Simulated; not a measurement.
**Do the potentials matter for GW? LiGeN (P6_3mc) at Γ**

Wanted: the error that frozen cores and pseudisation leave in GW for LiGeN (P6_3mc).

Program: an electronic-structure code. Level of theory: G0W0 on PBE, plane waves, several kinds of atomic data. Results are calculated unless marked as measured.

## 1. Set-up

It takes space group P6_3mc (No. 186, hexagonal). The conventional cell has a = 3.012 Å, b = 3.012 Å, c = 9.419 Å, α = 90.00°, β = 90.00°, γ = 120.00°. Li has 3 N at 2.18 Å nearest. Nearest to Ge lie 3 N at 2.00 Å. Nearest to N lie 3 Ge at 2.00 Å and 3 Li at 2.18 Å. Farther neighbours and most contacts between anions are not listed.

The cell and positions are those that the Materials Project relaxed with its own functionals (PBE, PBE+U or r2SCAN), kept fixed.

## 2. PAW set soft_1 data

G0W0 replaces the xc potential by the self-energy, built once from these orbitals. Only a window of levels is corrected, while the sums run over the empty bands that the input names. This step takes PAW set soft_1 files.

This step: G0W0 on PBE, plane waves, PAW; PAW set soft_1.

Contents of input.yaml:

```yaml
crystal:
  lattice:
    - [3.0124085355, 0.0, 0.0]
    - [-1.5062042677, 2.6088223183, 0.0]
    - [0.0, 0.0, 9.419459]
  atoms:
    - { symbol: Li, position: [0.66666667, 0.33333333, 0.743392] }
    - { symbol: Li, position: [0.33333333, 0.66666667, 0.243392] }
    - { symbol: Ge, position: [0.0, 0.0, 0.498023] }
    - { symbol: Ge, position: [0.0, 0.0, 0.998023] }
    - { symbol: "N", position: [0.33333333, 0.66666667, 0.603223] }
    - { symbol: "N", position: [0.66666667, 0.33333333, 0.103223] }
kpoints:
  mp_grid: { grid: [6, 6, 2] }
hamiltonian:
  xc: pbe
  pseudopotentials: { kind: paw, paw: { folder: soft_1 } }
scf:
  occupations: { method: fixed }
gw:
  n_empty_bands: 308
  ecut_chi: 150.0
  qp_bands: [v6, c3]
  qp_kpoints: [[0, 0, 0]]
  screening: { model: contour_deformation }
```

Command:

```bash
$ dft run input.yaml --threads 2 --pin off --max-ram 92160MiB --backend cuda --events-out ev --progress --plain --runs-dir out --devices 1 --max-vram 13GiB
```

Numbers of over 12 decimals in the logs are rounded to 6 here.

Output:

```text
GPUs: using 1 of 1 available (devices: 1).
Engine: dft, x86_64-unknown-linux-gnu
Pseudopotentials: kind: paw
Pseudopotential: Li, paw, valence charge 3, recommended cutoff 420 eV (normal), soft_1/Li.paw
Pseudopotential: Ge, paw, valence charge 14, recommended cutoff 420 eV (normal), soft_1/Ge.paw
Pseudopotential: N, paw, valence charge 5, recommended cutoff 420 eV (normal), soft_1/N.paw
Functional definition: PBE
  parameter kappa = 0.804
  parameter beta = 0.066725
  exchange = pbe_x(kappa = kappa, mu = beta*pi^2/3)
  correlation = pbe_c(beta = beta)
device memory: the entry about to start is reckoned to put 0.8 GiB on a device that reports 51.8 GiB free (of which the cap on the GPU budget leaves the run 13.0 GiB)
GPU FFT provider: cuFFT
GPU libraries: cuBLAS 13.8.2, cuFFT 12.4.0, cuSOLVER 12.3.4
Crystal: 6 atoms, lattice volume = 74.026 Å³
Basis set: ecut = 420 eV, 1399 PW (Γ)
Bands: 28, of which v1, the nominal top of the filled ones, is band 22 counted from 1 (21 counted from 0)
Symmetry: 12 space group operations
Space group: P63mc (ITA 186), of the structure as read, at distance tolerance 4.2e-5 Å
k-points: 14 of 72
Non-local potential: Li, projectors of the file, l = 0: 3, l = 1: 2, l = 2: 1
Non-local potential: Ge, projectors of the file, l = 0: 2, l = 1: 2, l = 2: 3, l = 3: 1
Non-local potential: N, projectors of the file, l = 0: 2, l = 1: 2, l = 2: 1
PAW form: soft (Blöchl's): semilocal exchange-correlation on the pseudo side does not see the compensation charge
PAW one-centre angular grid: Li, 110 points (default); XC on 96 Gauss nodes
PAW one-centre angular grid: Ge, 590 points (default); XC on 64 Gauss nodes
PAW one-centre angular grid: N, 110 points (default); XC on 64 Gauss nodes
Initial density: superposition of atomic densities (chi_scale 0.1, normalization cell, long waves kept (reshape's long-wave potential 0.12 eV rms))
Initial wavefunctions: pseudopotential atomic-orbital guess
GPU buffer pool allocated for 36864 grid points (all kernels)
GPU transforms: local potential and band sums: pruned to the plane-wave sphere, on 24×24×64
Functional: x = pbe(κ = 0.804, μ = 0.219515), c = pbe(β = 0.066725)
SCF iter   1: F=—  HF=-9769.977535 eV  |F-HF|=—  |Δ(HF+E_count)|=         —  Δρ=6.83e-2  dr2=3.07e0  ethr=3.10e-3  ⟨swp⟩=4.0  Hψ=1438  notcnv=0  defer=33
preconditioner: auto → Resta (q_TF=auto, 2.502 Å⁻¹)  ε∞=2.8  [insulator: Δε(μ)=1.650 eV  Ē_g=20.311 eV  n_scr=24 (ndim 8)  ℏωp=27.3 eV  f_vac=0.000  ε∞_Penn≈2.8]
SCF iter   2: F=—  HF=-9769.208222 eV  |F-HF|=—  |Δ(HF+E_count)|=   7.69e-1  Δρ=3.31e-2  dr2=5.44e-1  ethr=3.10e-3  ⟨swp⟩=2.0  Hψ=652  notcnv=0  defer=52
SCF iter   3: F=—  HF=-9769.110578 eV  |F-HF|=—  |Δ(HF+E_count)|=   9.76e-2  Δρ=1.42e-2  dr2=1.21e-1  ethr=1.24e-3  ⟨swp⟩=2.1  Hψ=482  notcnv=0  defer=55
SCF iter   4: F=—  HF=-9769.098555 eV  |F-HF|=—  |Δ(HF+E_count)|=   1.20e-2  Δρ=2.69e-3  dr2=4.21e-3  ethr=2.76e-4  ⟨swp⟩=2.9  Hψ=739  notcnv=0  defer=56
SCF iter   5: F=—  HF=-9769.100005 eV  |F-HF|=—  |Δ(HF+E_count)|=   1.45e-3  Δρ=1.05e-3  dr2=4.78e-4  ethr=9.58e-6  ⟨swp⟩=2.0  Hψ=672  notcnv=0  defer=56
SCF iter   6: F=—  HF=-9769.099685 eV  |F-HF|=—  |Δ(HF+E_count)|=   3.20e-4  Δρ=2.28e-4  dr2=2.36e-5  ethr=1.09e-6  ⟨swp⟩=2.0  Hψ=672  notcnv=0  defer=56
SCF iter   7: F=—  HF=-9769.099716 eV  |F-HF|=—  |Δ(HF+E_count)|=   3.14e-5  Δρ=5.86e-5  dr2=1.39e-6  ethr=5.37e-8  ⟨swp⟩=3.0  Hψ=650  notcnv=0  defer=28
SCF iter   8: F=-9769.099719 eV  HF=-9769.099719 eV  |F-HF|=4.58e-8  |Δ(HF+E_count)|=   2.17e-6  Δρ=7.52e-6  dr2=3.68e-8  ethr=2.27e-10  ⟨swp⟩=6.4  Hψ=1450  notcnv=0
SCF 1 converged in 8 iterations: F = -9769.099719 eV  dr2 = 3.68e-8
[...]
device memory: the entry about to start is reckoned to put 0.9 GiB on a device that reports 51.7 GiB free (of which the cap on the GPU budget leaves the run 13.0 GiB)
NSCF: frozen V_eff on 14 k-points, pencils in batches of 32, up to order 112
[...]
device memory: the entry about to start is reckoned to put 3.5 GiB on a device that reports 52.1 GiB free (of which the cap on the GPU budget leaves the run 13.0 GiB)
NSCF: frozen V_eff on 14 k-points
G₀W₀ screening: q 1/14
[... further progress lines ...]
SCF converged after 8 iterations
Free energy (F): -9769.099719 eV
Harris-Foulkes:  -9769.099719 eV  (|F-HF|=4.58e-8)
Internal energy: -9769.099719 eV  (E = F + TS)
E sigma→0 (E₀):  -9769.099719 eV
Fermi energy:    7.578000 eV
--- Per-component energies (eV) ---
  E_band       = -445.769552
  E_kinetic    = 474.852787
  E_local      = -5439.235389  (includes V_loc(G=0)·N_el)
  E_nonlocal   = 467.875296
  E_hartree    = 2507.323574
  E_xc         = -280.879534
  E_vxc        = -305.082537  (∫ρ·V_xc dr)
  E_paw        = -4331.039587  (= ΣΔE_a)
  E_vpaw       = -658.828167  (= ΣTr[D̂ρ^β])
  E_aug_tail   = 0.002326  (compensation charges beyond the density's cutoff)
  E_ewald      = -3167.999191
  E_smearing   = -0.000000  (= −TS)
  E_closure    = 0.000000  (closes the sum)
  Σ components = -9769.099719   (vs F -9769.099719, Δ=0.00e0)
--- Band table (eV; the first three rows and the last of 14) ---
  k-point 0: bands = [... 18 lower, 6.4820, 6.4833, 6.4833, 7.3003, 10.1465, 11.1052, 14.7704, 15.1786, ... 2 higher]
  k-point 1: bands = [... 18 lower, 6.4827, 6.4827, 6.4827, 6.4827, 10.7690, 10.7690, 14.9735, 14.9735, ... 2 higher]
  k-point 2: bands = [... 18 lower, 5.5700, 6.0101, 6.0361, 7.5131, 11.2091, 12.3259, 13.5923, 13.8388, ... 2 higher]
  k-point 13: bands = [... 18 lower, 4.4853, 4.4853, 6.8044, 6.8044, 10.0211, 10.0211, 12.0109, 12.0109, ... 2 higher]
--- G₀W₀: contour deformation, 7 samples at zero and on the imaginary axis and 2 off it, 72 q-points, 308 empty bands' worth ---
  eigenvalues of the whole cell's RPA ε∞ on this k-mesh (on a slab, of 1 + 4πα/V) = 5.7822, 8.5453, 8.5453; static W/v taken at q = 0 is 0.129383
  bands read: the sum over 330 bands ends inside a degenerate multiplet in 1 slot, whose members it reads at an even weight; the widest, k=0: bands 330 to 331 (counted from 1) at 1/2 each
    ik  band        ε_KS         Σx   Σc(E_QP)       V_xc       Z   E_QP_lin       E_QP  E_QP is
     0    17      5.2057   -16.8084     3.2504   -12.9252  0.6854     4.5555     4.5729  root
     0    18      6.4820   -21.5991     2.8393   -18.3538  0.7358     6.0732     6.0760  root
     0    19      6.4820   -21.5991     2.8393   -18.3538  0.7358     6.0732     6.0760  root
     0    20      6.4833   -21.5983     2.8404   -18.3506  0.7358     6.0732     6.0761  root
     0    21      6.4833   -21.5983     2.8404   -18.3506  0.7358     6.0732     6.0761  root
     0    22      7.3003   -18.4841     2.3592   -15.6312  0.7336     6.8016     6.8066  root
     0    23     10.1465    -9.7921    -4.1100   -14.2555  0.7799    10.5015    10.4998  root
     0    24     11.1052   -10.2162    -4.6175   -15.3413  0.7706    11.6170    11.6128  root
     0    25     14.7704    -6.0441    -4.9048   -11.1768  0.7746    14.9994    14.9983  root
```

It took 18 s on 1 × NVIDIA H100 80GB HBM3 (shared by 6 runs) with 2 threads of AMD EPYC 7R13 (Zen 3), shared host; peak memory 1.3 GiB.

Numbers from this step:

```yaml
bands_summed: 330
rpa_eps_infinity_on_this_mesh_eigenvalues: 5.782, 8.545, 8.545
plane_waves_in_the_screening_matrix: 289
q_points_in_the_mesh: 72
least_direct_g0w0_gap_on_the_computed_points: 3.693 eV
```

## 3. Hard PAW data

This step: G0W0 on PBE, plane waves, PAW.

input.yaml, as its differences from that of step 2:

```diff
@@ -16,3 +16,3 @@
   xc: pbe
-  pseudopotentials: { kind: paw, paw: { folder: soft_1 } }
+  pseudopotentials: { kind: paw, source: dft }
 scf:
```

Output:

```text
GPUs: using 1 of 1 available (devices: 1).
[...]
GPU FFT provider: cuFFT
GPU libraries: cuBLAS 13.8.2, cuFFT 12.4.0, cuSOLVER 12.3.4
Crystal: 6 atoms, lattice volume = 74.026 Å³
Basis set: ecut = 870 eV, 4335 PW (Γ)
Bands: 28, of which v1, the nominal top of the filled ones, is band 22 counted from 1 (21 counted from 0)
Symmetry: 12 space group operations
[...]
k-points: 14 of 72
[...]
GPU buffer pool allocated for 86400 grid points (all kernels)
[...]
SCF iter   1: F=—  HF=-9778.226348 eV  |F-HF|=—  |Δ(HF+E_count)|=         —  Δρ=5.93e-2  dr2=2.86e0  ethr=3.10e-3  ⟨swp⟩=5.0  Hψ=1612  notcnv=0  defer=45
[...]
SCF iter   8: F=-9777.542852 eV  HF=-9777.542852 eV  |F-HF|=1.37e-8  |Δ(HF+E_count)|=   5.18e-7  Δρ=5.34e-6  dr2=2.00e-8  ethr=2.27e-10  ⟨swp⟩=13.0  Hψ=2161  notcnv=0
SCF 1 converged in 8 iterations: F = -9777.542852 eV  dr2 = 2.00e-8
[...]
NSCF: frozen V_eff on 14 k-points, pencils in batches of 32, up to order 112
[...]
NSCF: frozen V_eff on 14 k-points
G₀W₀ screening: q 1/14
[... further progress lines ...]
SCF converged after 8 iterations
Free energy (F): -9777.542852 eV
[...]
Internal energy: -9777.542852 eV  (E = F + TS)
E sigma→0 (E₀):  -9777.542852 eV
Fermi energy:    8.386511 eV
[...]
--- Band table (eV; the first three rows and the last of 14) ---
  k-point 0: bands = [... 18 lower, 7.2879, 7.2887, 7.2887, 8.1097, 10.9658, 11.9265, 15.5791, 15.9858, ... 2 higher]
  k-point 1: bands = [... 18 lower, 7.2884, 7.2884, 7.2884, 7.2884, 11.5894, 11.5894, 15.7812, 15.7812, ... 2 higher]
  k-point 2: bands = [... 18 lower, 6.3783, 6.8160, 6.8418, 8.3220, 12.0251, 13.1439, 14.4030, 14.6500, ... 2 higher]
  k-point 13: bands = [... 18 lower, 5.2924, 5.2924, 7.6125, 7.6125, 10.8302, 10.8302, 12.8224, 12.8224, ... 2 higher]
[...]
0    17      6.0145   -16.8087     3.2410   -12.9277  0.6859     5.3565     5.3745  root
     0    18      7.2879   -21.6055     2.8251   -18.3605  0.7358     6.8650     6.8681  root
     0    19      7.2879   -21.6055     2.8251   -18.3605  0.7358     6.8650     6.8681  root
     0    20      7.2887   -21.6052     2.8261   -18.3583  0.7358     6.8649     6.8680  root
     0    21      7.2887   -21.6052     2.8261   -18.3583  0.7358     6.8649     6.8680  root
     0    22      8.1097   -18.4810     2.3476   -15.6275  0.7336     7.5986     7.6039  root
     0    23     10.9658    -9.7792    -4.1054   -14.2420  0.7800    11.3248    11.3232  root
     0    24     11.9265   -10.2063    -4.6155   -15.3275  0.7706    12.4364    12.4322  root
     0    25     15.5791    -6.0560    -4.9101   -11.1871  0.7747    15.8011    15.8002  root
```

The job ended after 27 s (1 × NVIDIA H100 80GB HBM3 (shared by 6 runs) with 2 threads; peak memory 1.5 GiB).

This step gave:

| Quantity | Value |
| --- | --- |
| bands summed | 330 |
| RPA ε∞ on this mesh (eigenvalues) | 5.780, 8.536, 8.536 |
| plane waves in the screening matrix | 289 |
| q-points in the mesh | 72 |
| least direct G0W0 gap on the computed points | 3.719 eV |

## 4. Norm-conserving data

This step: G0W0 on PBE, plane waves, norm-conserving pseudopotentials.

input.yaml, as its differences from that of step 3:

```diff
@@ -16,3 +16,3 @@
   xc: pbe
-  pseudopotentials: { kind: paw, source: dft }
+  pseudopotentials: { kind: nc }
 scf:
```

Output:

```text
GPUs: using 1 of 1 available (devices: 1).
[...]
GPU FFT provider: cuFFT
GPU libraries: cuBLAS 13.8.2, cuFFT 12.4.0, cuSOLVER 12.3.4
Crystal: 6 atoms, lattice volume = 74.026 Å³
Basis set: ecut = 1240 eV, 7345 PW (Γ)
Bands: 28, of which v1, the nominal top of the filled ones, is band 22 counted from 1 (21 counted from 0)
Symmetry: 12 space group operations
[...]
k-points: 14 of 72
[...]
0    20      7.0628   -21.6036     2.8317   -18.3545  0.7355     6.6424     6.6455  root
     0    21      7.0628   -21.6036     2.8317   -18.3545  0.7355     6.6424     6.6455  root
     0    22      7.8722   -18.4772     2.3541   -15.6226  0.7331     7.3665     7.3717  root
     0    23     10.7269    -9.8019    -4.1009   -14.2663  0.7798    11.0922    11.0904  root
     0    24     11.6796   -10.2330    -4.6076   -15.3533  0.7705    12.1967    12.1924  root
     0    25     15.3589    -6.0560    -4.9118   -11.1924  0.7750    15.5846    15.5836  root
[key lines of the parts left out:]
SCF converged after 8 iterations
Free energy (F): -5845.662981 eV
Fermi energy:    8.155016 eV
```

Run time: 29 s. Hardware: 1 × NVIDIA H100 80GB HBM3 (shared by 6 runs) with 2 threads; peak memory 1.7 GiB.

Numbers from this step:

```
bands summed                                 : 330
RPA ε∞ on this mesh (eigenvalues)            : 5.795, 8.578, 8.578
plane waves in the screening matrix          : 289
least direct G0W0 gap on the computed points : 3.719 eV
```

## 5. All-electron data

This step: G0W0 on PBE, plane waves, all-electron datasets made for the crystal.

input.yaml, as its differences from that of step 4:

```diff
@@ -16,3 +16,3 @@
   xc: pbe
-  pseudopotentials: { kind: nc }
+  pseudopotentials: { kind: all_electron }
 scf:
```

Output:

```text
GPUs: using 1 of 1 available (devices: 1).
[...]
GPU FFT provider: cuFFT
GPU libraries: cuBLAS 13.8.2, cuFFT 12.4.0, cuSOLVER 12.3.4
Crystal: 6 atoms, lattice volume = 74.026 Å³
Basis set: ecut = 2805 eV, 24879 PW (Γ), exchange–correlation on 108×108×360 points (8 copies of the dense FFT grid, shifted against one another)
Bands: 51, of which v1, the nominal top of the filled ones, is band 42 counted from 1 (41 counted from 0)
[...]
0    40      8.4449   -21.6009     2.8287   -18.3559  0.7360     8.0255     8.0285  root
     0    41      8.4449   -21.6009     2.8287   -18.3559  0.7360     8.0255     8.0285  root
     0    42      9.2641   -18.4810     2.3488   -15.6286  0.7338     8.7553     8.7605  root
     0    43     12.1220    -9.7737    -4.1049   -14.2406  0.7801    12.4857    12.4840  root
     0    44     13.0843   -10.2000    -4.6144   -15.3263  0.7708    13.6006    13.5963  root
     0    45     16.7336    -6.0412    -4.9047   -11.1766  0.7731    16.9655    16.9643  root
[key lines of the parts left out:]
SCF converged after 8 iterations
Free energy (F): -117623.996115 eV
Fermi energy:    9.539698 eV
```

Elapsed: 71 s, on 1 × NVIDIA H100 80GB HBM3 (shared by 6 runs) with 2 threads; peak memory 3.8 GiB.

This step gave:

```yaml
bands_summed: 350
rpa_eps_infinity_on_this_mesh_eigenvalues: 5.778, 8.533, 8.533
plane_waves_in_the_screening_matrix: 289
least_direct_g0w0_gap_on_the_computed_points: 3.723 eV
```

## 6. The levels at Γ

PBE levels at Γ, in eV from the top filled level at Γ, which need not be the valence top:

```tsv
band	PAW set soft_1	hard PAW	norm-conserving	all-electron
v6	-2.095	-2.095	-2.094	-2.095
v5	-0.818	-0.822	-0.810	-0.820
v4	-0.818	-0.822	-0.810	-0.820
v3	-0.817	-0.821	-0.809	-0.819
v2	-0.817	-0.821	-0.809	-0.819
v1	0.000	0.000	0.000	0.000
c1	2.846	2.856	2.855	2.858
c2	3.805	3.817	3.807	3.820
c3	7.470	7.469	7.487	7.470
```

G0W0 levels at Γ, in eV from the top filled level at Γ, which need not be the valence top:

```tsv
band	PAW set soft_1	hard PAW	norm-conserving	all-electron
v6	-2.234	-2.229	-2.229	-2.232
v5	-0.731	-0.736	-0.726	-0.732
v4	-0.731	-0.736	-0.726	-0.732
v3	-0.731	-0.736	-0.726	-0.732
v2	-0.731	-0.736	-0.726	-0.732
v1	0.000	0.000	0.000	0.000
c1	3.693	3.719	3.719	3.723
c2	4.806	4.828	4.821	4.836
c3	8.192	8.196	8.212	8.204
```

Times are wall times on 1 × NVIDIA H100 80GB HBM3 (shared by 6 runs) with 2 threads of AMD EPYC 7R13 (Zen 3), shared host, good to a factor of about two.

```tsv
data	cutoff (eV)	plane waves	electrons	time	host memory (GiB)
PAW set soft_1	420	1399	44.0	18 s	1.3
hard PAW	870	4335	44.0	27 s	1.5
norm-conserving	1240	7345	44.0	29 s	1.7
all-electron	2805	24879	84.0	71 s	3.8
```

## 7. Results

| Item | Value |
| --- | --- |
| PAW set soft_1 | direct gap at Γ 3.69 eV (start 2.85 eV) |
| hard PAW | direct gap at Γ 3.72 eV (start 2.86 eV) |
| norm-conserving | direct gap at Γ 3.72 eV (start 2.85 eV) |
| all-electron | direct gap at Γ 3.72 eV (start 2.86 eV) |
| settings | 6×6×2 mesh, 308 empty bands, screening to 150 eV |

**Reading.** Against the all-electron run, the direct G0W0 gap at Γ differs by −0.03 eV (PAW set soft_1), −0.004 eV (hard PAW) and −0.005 eV (norm-conserving), and the starting gap by −0.01, −0.002 and −0.003 eV. The largest difference in any level is −0.03 eV, for c1 on PAW set soft_1 data. All runs share mesh, empty bands and screening cutoff, which are modest; harder data converge more slowly in bands, so part of the differences is basis error. The many-body steps are scalar-relativistic: spin-orbit coupling is not in them.

[Paths, hosts, dates, memory and timing lines, banners, echoed tables and standing remarks are left out of the program output.]

[Logs are printed without paths, hosts, clocks, repeated set-up lines and the standing remarks that a program may print on its own settings, such as how far it seeks lower states.]

[Runs of the session that timed out or met a known fault of the program may be left out.]

[Cells called generated may have been cut or substituted from an entry of the Crystallography Open Database or the Materials Project.]

[Hosts, paths, dates, database ids (printed as entryN), source tags and the programs' standing remarks are cut or masked in the printed files.]
